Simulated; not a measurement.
# KNiF3 (Pm-3m): how robust is the cRPA U?

What does U in KNiF3 (Pm-3m) depend on besides the window?

Main program and level: unnamed code; constrained RPA on LDA, plane waves, PAW.

The database entry behind the starting cell differs from later determinations by our own check (about 0.35 % short), so it need not match the best structure at ambient conditions.

## (1) Starting point

It takes space group Pm-3m (No. 221, cubic). Conventional cell: a = 4.000 Å, b = 4.000 Å, c = 4.000 Å, α = 90.00°, β = 90.00°, γ = 90.00°. K has 12 F at 2.83 Å nearest. Nearest to Ni lie 6 F at 2.00 Å. F has 2 Ni at 2.00 Å and 4 K at 2.83 Å nearest. Farther neighbours and most contacts between anions are not listed.

The cell and positions come from the Crystallography Open Database and are kept as given unless a step says otherwise. The program's search for lower electronic states was switched off, so nothing shows that the state found is the lowest. The default PAW set here is soft_2. Its files were made with PBE.

## (2) Base: Ni d, bands v4 to c1, 4×4×4 mesh, medium accuracy

Constrained RPA screens the interaction with every transition except those inside the target bands, which a later many-body model would treat itself.

Contents of input.yaml:

```yaml
crystal:
  lattice:
    - [0.0, 0.0, -4.0]
    - [0.0, -4.0, 0.0]
    - [-4.0, 0.0, 0.0]
  atoms:
    - { symbol: K, position: [0.0, 0.0, 0.0] }
    - { symbol: Ni, position: [0.5, 0.5, 0.5] }
    - { symbol: F, position: [0.5, 0.5, 0.0] }
    - { symbol: F, position: [0.0, 0.5, 0.5] }
    - { symbol: F, position: [0.5, 0.0, 0.5] }
kpoints:
  mp_grid: { grid: [6, 6, 6] }
hamiltonian:
  xc: lda
scf:
  occupations: { method: gaussian, width: 0.08 }
  n_extra_bands: 19
  max_iter: 150
  lower_state_search: "off"
output:
  crpa:
    kmesh: [4, 4, 4]
    target_bands: [v4, c1]
    projections: [{ species: Ni, l: d, shell: 3 }]
  local_orbitals:
    kmesh: [8, 8, 8]
    orbitals: [{ species: Ni, l: d, shell: 3 }]
    window: { bands: [v4, c1] }
    seedname: lo
```

Started as:

```bash
$ dft run input.yaml --threads 4 --pin off --max-ram 9216MiB --backend cpu --events-out ev --progress --plain --runs-dir out
```

Numbers of over 12 decimals in the logs are rounded to 6 here.

The program printed:

```text
scf.n_extra_bands = 19 over 24 filled bands (N_el = 48.0): the run solves 43 bands
Engine: dft, aarch64-unknown-linux-gnu
Pseudopotentials: kind: paw
Pseudopotential: K, paw, valence charge 9, recommended cutoff 420 eV (normal), K.paw
Pseudopotential: Ni, paw, valence charge 18, recommended cutoff 420 eV (normal), Ni.paw
Pseudopotential: F, paw, valence charge 7, recommended cutoff 420 eV (normal), F.paw
Functional definition: SPW92
  exchange = slater_x
  correlation = pw_c
Crystal: 5 atoms, lattice volume = 64.000 Å³
Basis set: ecut = 420 eV, 1237 PW (Γ)
Bands: 43, of which v1, the nominal top of the filled ones, is band 24 counted from 1 (23 counted from 0)
Symmetry: 48 space group operations
Space group: Pm-3m (ITA 221), of the structure as read, at distance tolerance 4.0e-5 Å
k-points: 20 of 216
Non-local potential: K, projectors of the file, l = 0: 3, l = 1: 2, l = 2: 2
Non-local potential: Ni, projectors of the file, l = 0: 3, l = 1: 2, l = 2: 3, l = 3: 1
Non-local potential: F, projectors of the file, l = 0: 2, l = 1: 2, l = 2: 1
PAW form: soft (Blöchl's): semilocal exchange-correlation on the pseudo side does not see the compensation charge
PAW frozen core: K, regenerated for the run's functional, and the local potential with it (the file was generated under x = pbe(κ = 0.804, μ = 0.219515), c = pbe(β = 0.066725))
PAW frozen core: Ni, regenerated for the run's functional, and the local potential with it (the file was generated under x = pbe(κ = 0.804, μ = 0.219515), c = pbe(β = 0.066725))
PAW frozen core: F, regenerated for the run's functional, and the local potential with it (the file was generated under x = pbe(κ = 0.804, μ = 0.219515), c = pbe(β = 0.066725))
PAW one-centre angular grid: K, 110 points (default); XC on 64 Gauss nodes
PAW one-centre angular grid: Ni, 590 points (default); XC on 64 Gauss nodes
PAW one-centre angular grid: F, 110 points (default); XC on 64 Gauss nodes
Initial density: superposition of atomic densities (neutral atoms: chi_scale 0, normalization atom), corrected by the library's trained network
Initial wavefunctions: pseudopotential atomic-orbital guess
Functional: x = slater, c = lda
SCF iter   1: F=—  HF=-9653.073628 eV  |F-HF|=—  |Δ(HF+E_count)|=         —  Δρ=2.22e-2  dr2=2.00e-1  ethr=1.77e-3  ⟨swp⟩=5.3  Hψ=3717  notcnv=0  defer=160
preconditioner: auto → LDOS  [insulator: Δε(μ)=0.105 eV  Ē_g=21.657 eV  σ=0.080 eV  W_gap=0.59  n_scr=18 (ndim 8)  ℏωp=29.4 eV  f_vac=0.061  D(μ)=1.77/eV (n_scr^D=18)  ε∞_Penn≈2.8  β→1.0]
SCF iter   2: F=—  HF=-9653.144416 eV  |F-HF|=—  |Δ(HF+E_count)|=   7.08e-2  Δρ=3.37e-2  dr2=3.77e-1  ethr=4.17e-4  ⟨swp⟩=2.2  Hψ=1645  notcnv=0  defer=240
[...]
NSCF: frozen V_eff on 38 k-points
NSCF: frozen V_eff on 10 k-points
[...]
cRPA screening: q 1/64
cRPA screening: q 2/64
cRPA screening: q 8/64 (q-point 3)
cRPA screening: q 11/64 (q-point 6)
cRPA screening: q 23/64 (q-point 7)
cRPA screening: q 35/64 (q-point 11)
cRPA screening: q 38/64 (q-point 22)
cRPA screening: q 46/64 (q-point 23)
cRPA screening: q 58/64 (q-point 27)
cRPA screening: q 64/64 (q-point 43)
SCF converged after 8 iterations
Free energy (F): -9653.009357 eV
Harris-Foulkes:  -9653.009357 eV  (|F-HF|=8.73e-10)
Internal energy: -9653.003718 eV  (E = F + TS)
E sigma→0 (E₀):  -9653.006538 eV
Entropy (-TS):   -0.005639 eV (-1.128 meV/atom)
Fermi energy:    6.484841 eV
--- Per-component energies (eV) ---
  E_band       = -629.065615
  E_kinetic    = 1145.497551
  E_local      = -7165.544549  (includes V_loc(G=0)·N_el)
  E_nonlocal   = 889.977375
  E_hartree    = 2918.191347
  E_xc         = -448.437990
  E_vxc        = -571.850593  (∫ρ·V_xc dr)
  E_paw        = -2871.836271  (= ΣΔE_a)
  E_vpaw       = -763.536933  (= ΣTr[D̂ρ^β])
  E_aug_tail   = 0.006521  (compensation charges beyond the density's cutoff)
  E_ewald      = -4121.889077
  E_core_change = 1.031376  (= ΣΔE_core)
  E_smearing   = -0.005639  (= −TS)
  E_closure    = -0.000000  (closes the sum)
  Σ components = -9653.009357   (vs F -9653.009357, Δ=0.00e0)
--- Band table (eV; the first three rows and the last of 20) ---
  k-point 0: bands = [... 20 lower, 5.3206, 5.3206, 5.3206, 5.6224, 5.6224, 9.7488, 13.2834, 13.2834, ... 15 higher]
  k-point 1: bands = [... 20 lower, 5.3250, 5.4793, 5.4793, 5.6232, 5.9463, 10.2561, 13.5190, 13.5545, ... 15 higher]
  k-point 2: bands = [... 20 lower, 5.3337, 5.6247, 5.7620, 5.7620, 6.4001, 11.5311, 13.8025, 14.0168, ... 15 higher]
  k-point 19: bands = [... 20 lower, 6.1675, 6.1675, 6.1675, 7.6731, 7.6731, 13.4860, 13.4860, 13.4860, ... 15 higher]
--- cRPA (band scheme, projected local orbitals): target bands 21..25 (1-based), 5 Wannier function(s), 4×4×4 mesh, 50 bands' worth read of 55 solved, ecut_chi 136.0 eV, v(q+G=0) probe_charge, pair densities all_electron ---
  bands read: the sum over 50 bands ends inside a degenerate multiplet in 1 slot, whose members it reads at an even weight; the widest, k=42: bands 49 to 51 (counted from 1) at 2/3 each
  χ-basis size per q: N_G = 208..251
  window electrons = 8.0000, filled by tetrahedron_uncorrected; constrained ε̄⁻¹(q = 0, 0) head = 0.429003; min gauge Gram eig = 0.6851
  Kanamori averages over each shell's own Wannier functions (sites counted from 0, functions from 1):
    Site 1, 3D, 5 of 5 d orbitals (Wannier functions 1, 2, 3, 4, 5; wannier90's mr 1, 2, 3, 4, 5):
      screened: U = 8.1244 eV, U' = 6.8253 eV, J = 0.6490 eV
      screened d-shell averages: U_bar = F0 = 7.0851 eV, J_bar = 0.9088 eV
      screened, to within: U = 3.0e-2 eV, U' = 3.0e-2 eV, J = 1.1e-3 eV
      screened d-shell averages, to within: U_bar = 2.9e-2 eV, J_bar = 1.5e-3 eV
      bare: V = 23.2675 eV, V' = 21.6587 eV, J = 0.7820 eV
      bare d-shell averages: V_bar = F0 = 21.9805 eV, J_bar = 1.1037 eV
  Hermiticity witness max|P − P†| over intra, direct and exchange elements: 1.24e-14 eV (screened), 7.11e-15 eV (bare)
  Reality witness max|Im| over intra, direct and exchange elements: 2.06e-18 eV (screened), 6.25e-18 eV (bare)
```

It took 50 s on 4 threads of Arm Neoverse V2, shared host; peak memory 0.57 GiB; 3.1 min of CPU time.

In the SCF lines HF is the Harris–Foulkes energy and dr2 the Hartree energy of the density residual, in eV; the loop may stop once dr2 is under the threshold and the program's other checks hold. Hψ counts applications of the Hamiltonian.

Numbers from this step:

| Property | Result |
| --- | --- |
| U | 8.124 eV |
| U prime (inter-orbital) | 6.825 eV |
| J | 0.6490 eV |
| bare V | 23.27 eV |
| bare J | 0.7820 eV |
| stated bound on U | 0.02987 eV |
| U over bare V | 0.3492 |
| electrons in the window | 8.000 |
| head of the constrained inverse dielectric matrix | 0.4290 |
| least eigenvalue of the projection's overlap | 0.6851 |
| target functions | 5 |
| bands in the sums | 50 |
| r.m.s. miss of the model bands | 1.06e-4 eV |
| width of the target bands | 2.353 eV |
| weight of the projected orbitals in the window | 0.8720 |

On the Ni d shell, screening brings the on-site interaction from 23.3 eV down to U = 8.12 eV.

## (3) Changed: 6×6×6 mesh

Edit input.yaml of step 2 so:

```diff
@@ -22,9 +22,4 @@
   crpa:
-    kmesh: [4, 4, 4]
+    kmesh: [6, 6, 6]
     target_bands: [v4, c1]
     projections: [{ species: Ni, l: d, shell: 3 }]
-  local_orbitals:
-    kmesh: [8, 8, 8]
-    orbitals: [{ species: Ni, l: d, shell: 3 }]
-    window: { bands: [v4, c1] }
-    seedname: lo
```

The program printed:

```text
[...]
Crystal: 5 atoms, lattice volume = 64.000 Å³
Basis set: ecut = 420 eV, 1237 PW (Γ)
Bands: 43, of which v1, the nominal top of the filled ones, is band 24 counted from 1 (23 counted from 0)
Symmetry: 48 space group operations
[...]
k-points: 20 of 216
[...]
SCF iter   1: F=—  HF=-9653.073628 eV  |F-HF|=—  |Δ(HF+E_count)|=         —  Δρ=2.22e-2  dr2=2.00e-1  ethr=1.77e-3  ⟨swp⟩=5.3  Hψ=3717  notcnv=0  defer=160
[...]
SCF iter   8: F=-9653.009357 eV  HF=-9653.009357 eV  |F-HF|=8.73e-10  |Δ(HF+E_count)|=   2.08e-8  Δρ=2.34e-6  dr2=1.82e-9  ethr=2.08e-10  ⟨swp⟩=9.2  Hψ=4124  notcnv=0
SCF 1 converged in 8 iterations: F = -9653.009357 eV  dr2 = 1.82e-9
[...]
NSCF: frozen V_eff on 20 k-points
[...]
cRPA screening: q 1/216
cRPA screening: q 2/216
cRPA screening: q 8/216 (q-point 3)
cRPA screening: q 14/216 (q-point 4)
cRPA screening: q 17/216 (q-point 8)
[...]
E sigma→0 (E₀):  -9653.006538 eV
Entropy (-TS):   -0.005639 eV (-1.128 meV/atom)
Fermi energy:    6.484841 eV
[...]
--- Band table (eV; the first three rows and the last of 20) ---
  k-point 0: bands = [... 20 lower, 5.3206, 5.3206, 5.3206, 5.6224, 5.6224, 9.7488, 13.2834, 13.2834, ... 15 higher]
  k-point 1: bands = [... 20 lower, 5.3250, 5.4793, 5.4793, 5.6232, 5.9463, 10.2561, 13.5190, 13.5545, ... 15 higher]
  k-point 2: bands = [... 20 lower, 5.3337, 5.6247, 5.7620, 5.7620, 6.4001, 11.5311, 13.8025, 14.0168, ... 15 higher]
  k-point 19: bands = [... 20 lower, 6.1675, 6.1675, 6.1675, 7.6731, 7.6731, 13.4860, 13.4860, 13.4860, ... 15 higher]
[...]
χ-basis size per q: N_G = 208..251
[...]
screened: U = 8.1674 eV, U' = 6.8686 eV, J = 0.6488 eV
      screened d-shell averages: U_bar = F0 = 7.1284 eV, J_bar = 0.9085 eV
      screened, to within: U = 2.7e-2 eV, U' = 2.7e-2 eV, J = 1.1e-3 eV
      screened d-shell averages, to within: U_bar = 2.5e-2 eV, J_bar = 1.5e-3 eV
      bare: V = 23.2446 eV, V' = 21.6365 eV, J = 0.7815 eV
      bare d-shell averages: V_bar = F0 = 21.9581 eV, J_bar = 1.1031 eV
[...]
[key lines of the parts left out:]
SCF converged after 8 iterations
Free energy (F): -9653.009357 eV
```

The job ended after 5.3 min (4 threads; peak memory 0.79 GiB).

This step gave:

| Property | Result |
| --- | --- |
| U | 8.167 eV |
| U prime (inter-orbital) | 6.869 eV |
| J | 0.6488 eV |
| bare V | 23.24 eV |
| bare J | 0.7815 eV |
| stated bound on U | 0.02640 eV |
| U over bare V | 0.3514 |
| electrons in the window | 8.000 |
| head of the constrained inverse dielectric matrix | 0.4270 |
| least eigenvalue of the projection's overlap | 0.6851 |
| target functions | 5 |
| bands in the sums | 50 |
| width of the target bands | 2.353 eV |
| weight of the projected orbitals in the window | 0.8720 |

On the Ni d shell, screening brings the on-site interaction from 23.2 eV down to U = 8.17 eV.

## (4) Changed: 2×2×2 mesh

Edit input.yaml of step 3 so:

```diff
@@ -22,3 +22,3 @@
   crpa:
-    kmesh: [6, 6, 6]
+    kmesh: [2, 2, 2]
     target_bands: [v4, c1]
```

The program printed:

```text
[...]
Crystal: 5 atoms, lattice volume = 64.000 Å³
Basis set: ecut = 420 eV, 1237 PW (Γ)
Bands: 43, of which v1, the nominal top of the filled ones, is band 24 counted from 1 (23 counted from 0)
Symmetry: 48 space group operations
[...]
k-points: 20 of 216
[...]
χ-basis size per q: N_G = 208..251
[...]
screened: U = 8.6933 eV, U' = 7.3669 eV, J = 0.6614 eV
      screened d-shell averages: U_bar = F0 = 7.6322 eV, J_bar = 0.9266 eV
      screened, to within: U = 2.2e-2 eV, U' = 2.2e-2 eV, J = 1.1e-3 eV
      screened d-shell averages, to within: U_bar = 2.0e-2 eV, J_bar = 1.6e-3 eV
      bare: V = 23.6802 eV, V' = 22.0525 eV, J = 0.7959 eV
      bare d-shell averages: V_bar = F0 = 22.3781 eV, J_bar = 1.1214 eV
[...]
[key lines of the parts left out:]
SCF converged after 8 iterations
Free energy (F): -9653.009357 eV
Fermi energy:    6.484841 eV
```

The job ended after 7.5 s (4 threads; peak memory 0.49 GiB; 26 s of CPU time).

This step gave:

- U: 8.693 eV
- U prime (inter-orbital): 7.367 eV
- J: 0.6614 eV
- bare V: 23.68 eV
- bare J: 0.7959 eV
- stated bound on U: 0.02153 eV
- U over bare V: 0.3671
- electrons in the window: 8.000
- head of the constrained inverse dielectric matrix: 0.4078
- least eigenvalue of the projection's overlap: 0.6851
- target functions: 5
- bands in the sums: 50
- width of the target bands: 2.353 eV
- weight of the projected orbitals in the window: 0.8720

On the Ni d shell, screening brings the on-site interaction from 23.7 eV down to U = 8.69 eV.

## (5) Changed: accuracy high

Edit input.yaml of step 4 so:

```diff
@@ -22,4 +22,5 @@
   crpa:
-    kmesh: [2, 2, 2]
+    kmesh: [4, 4, 4]
     target_bands: [v4, c1]
     projections: [{ species: Ni, l: d, shell: 3 }]
+    accuracy: high
```

The program printed:

```text
[...]
Crystal: 5 atoms, lattice volume = 64.000 Å³
Basis set: ecut = 420 eV, 1237 PW (Γ)
Bands: 43, of which v1, the nominal top of the filled ones, is band 24 counted from 1 (23 counted from 0)
Symmetry: 48 space group operations
[...]
k-points: 20 of 216
[...]
χ-basis size per q: N_G = 208..251
[...]
screened: U = 8.1264 eV, U' = 6.8270 eV, J = 0.6491 eV
      screened d-shell averages: U_bar = F0 = 7.0869 eV, J_bar = 0.9090 eV
      screened, to within: U = 1.2e-3 eV, U' = 1.2e-3 eV, J = 1.1e-4 eV
      screened d-shell averages, to within: U_bar = 9.9e-4 eV, J_bar = 1.5e-4 eV
      bare: V = 23.2675 eV, V' = 21.6587 eV, J = 0.7820 eV
      bare d-shell averages: V_bar = F0 = 21.9805 eV, J_bar = 1.1037 eV
[...]
[key lines of the parts left out:]
SCF converged after 8 iterations
Free energy (F): -9653.009357 eV
Fermi energy:    6.484841 eV
```

Run time: 90 s. Hardware: 4 threads; peak memory 0.66 GiB; 5.7 min of CPU time.

Numbers from this step:

* U: 8.126 eV
* U prime (inter-orbital): 6.827 eV
* J: 0.6491 eV
* bare V: 23.27 eV
* bare J: 0.7820 eV
* stated bound on U: 0.001154 eV
* U over bare V: 0.3493
* electrons in the window: 8.000
* head of the constrained inverse dielectric matrix: 0.4290
* least eigenvalue of the projection's overlap: 0.6851
* target functions: 5
* bands in the sums: 50
* width of the target bands: 2.353 eV
* weight of the projected orbitals in the window: 0.8720

On the Ni d shell, screening brings the on-site interaction from 23.3 eV down to U = 8.13 eV.

## (6) Changed: accuracy low

Edit input.yaml of step 5 so:

```diff
@@ -25,2 +25,2 @@
     projections: [{ species: Ni, l: d, shell: 3 }]
-    accuracy: high
+    accuracy: low
```

The program printed:

```text
[...]
Crystal: 5 atoms, lattice volume = 64.000 Å³
Basis set: ecut = 420 eV, 1237 PW (Γ)
Bands: 43, of which v1, the nominal top of the filled ones, is band 24 counted from 1 (23 counted from 0)
Symmetry: 48 space group operations
[...]
k-points: 20 of 216
[...]
χ-basis size per q: N_G = 208..251
[...]
screened: U = 8.1133 eV, U' = 6.8151 eV, J = 0.6484 eV
      screened d-shell averages: U_bar = F0 = 7.0748 eV, J_bar = 0.9080 eV
      screened, to within: U = 9.6e-2 eV, U' = 9.6e-2 eV, J = 8.7e-3 eV
      screened d-shell averages, to within: U_bar = 8.3e-2 eV, J_bar = 1.3e-2 eV
      bare: V = 23.2675 eV, V' = 21.6587 eV, J = 0.7820 eV
      bare d-shell averages: V_bar = F0 = 21.9805 eV, J_bar = 1.1037 eV
[...]
[key lines of the parts left out:]
SCF converged after 8 iterations
Free energy (F): -9653.009357 eV
Fermi energy:    6.484841 eV
```

Elapsed: 43 s, on 4 threads; peak memory 0.54 GiB; 2.7 min of CPU time.

This step gave:

- U: 8.113 eV
- U prime (inter-orbital): 6.815 eV
- J: 0.6484 eV
- bare V: 23.27 eV
- bare J: 0.7820 eV
- stated bound on U: 0.09568 eV
- U over bare V: 0.3487
- electrons in the window: 8.000
- head of the constrained inverse dielectric matrix: 0.4290
- least eigenvalue of the projection's overlap: 0.6851
- target functions: 5
- bands in the sums: 50
- width of the target bands: 2.353 eV
- weight of the projected orbitals in the window: 0.8720

On the Ni d shell, screening brings the on-site interaction from 23.3 eV down to U = 8.11 eV.

## (7) Changed: a keyword of another program

Edit input.yaml of step 6 so:

```diff
@@ -25,2 +25,2 @@
     projections: [{ species: Ni, l: d, shell: 3 }]
-    accuracy: low
+    NCRPA_BANDS: 1
```

The program printed:

```text
Error: YAML parse error: error: line 26 column 5: unknown field `NCRPA_BANDS`, expected one of accuracy, bounded_pairs, pair_densities, n_empty_bands, n_guard_bands, ecut_chi, kmesh, target_bands, projections
  --> <input>:26:5
   |
24 |     target_bands: [v4, c1]
25 |     projections: [{ species: Ni, l: d, shell: 3 }]
26 |     NCRPA_BANDS: 1
   |     ^ unknown field `NCRPA_BANDS`, expected one of accuracy, bounded_pairs, pair_densities, n_empty_bands, n_guard_bands, ecut_chi, kmesh, target_bands, projections
```

The job ended after 0.02 s (4 threads; peak memory 0.023 GiB).

The input was rejected at the start.

The program's message: “Error: YAML parse error: error: line 26 column 5: unknown field `NCRPA_BANDS`, expected one of accuracy, bounded_pairs, pair_densities, n_empty_bands, n_guard_bands, ecut_chi, kmesh, target_bands, pro …”

The fault put into this input: a keyword of another program.

## (8) Changed: r2SCAN

This step: constrained RPA on r2SCAN, plane waves, PAW.

Edit input.yaml of step 7 so:

```diff
@@ -14,3 +14,3 @@
 hamiltonian:
-  xc: lda
+  xc: r2scan
 scf:
@@ -25,2 +25 @@
     projections: [{ species: Ni, l: d, shell: 3 }]
-    NCRPA_BANDS: 1
```

The program printed:

```text
[...]
Crystal: 5 atoms, lattice volume = 64.000 Å³
Basis set: ecut = 500 eV, 1647 PW (Γ), exchange–correlation on 120×120×120 points (64 copies of the dense FFT grid, shifted against one another)
Bands: 43, of which v1, the nominal top of the filled ones, is band 24 counted from 1 (23 counted from 0)
Symmetry: 48 space group operations
[...]
k-points: 20 of 216
[...]
χ-basis size per q: N_G = 208..251
[...]
screened: U = 9.0562 eV, U' = 7.7052 eV, J = 0.6776 eV
      screened d-shell averages: U_bar = F0 = 7.9754 eV, J_bar = 0.9478 eV
      screened, to within: U = 2.4e-2 eV, U' = 2.4e-2 eV, J = 1.2e-3 eV
      screened d-shell averages, to within: U_bar = 2.2e-2 eV, J_bar = 1.7e-3 eV
      bare: V = 23.8513 eV, V' = 22.1980 eV, J = 0.8099 eV
      bare d-shell averages: V_bar = F0 = 22.5287 eV, J_bar = 1.1405 eV
[...]
[key lines of the parts left out:]
SCF converged after 7 iterations
Free energy (F): -9820.089585 eV
Fermi energy:    7.045742 eV
```

Elapsed: 91 s, on 4 threads; peak memory 0.69 GiB.

This step gave:

```
U                                                 : 9.056 eV
U prime (inter-orbital)                           : 7.705 eV
J                                                 : 0.6776 eV
bare V                                            : 23.85 eV
bare J                                            : 0.8099 eV
stated bound on U                                 : 0.02356 eV
U over bare V                                     : 0.3797
electrons in the window                           : 8.000
head of the constrained inverse dielectric matrix : 0.4662
least eigenvalue of the projection's overlap      : 0.7142
target functions                                  : 5
bands in the sums                                 : 50
width of the target bands                         : 2.934 eV
weight of the projected orbitals in the window    : 0.8831
```

On the Ni d shell, screening brings the on-site interaction from 23.9 eV down to U = 9.06 eV.

(Part 1 of 2 ends here.)

[Paths, hosts, dates, memory and timing lines, banners, echoed tables and standing remarks are left out of the program output.]

[Logs are printed without paths, hosts, clocks, repeated set-up lines and the standing remarks that a program may print on its own settings, such as how far it seeks lower states.]

[Runs of the session that timed out or met a known fault of the program may be left out.]

[Hosts, paths, dates, database ids (printed as entryN), source tags and the programs' standing remarks are cut or masked in the printed files.]
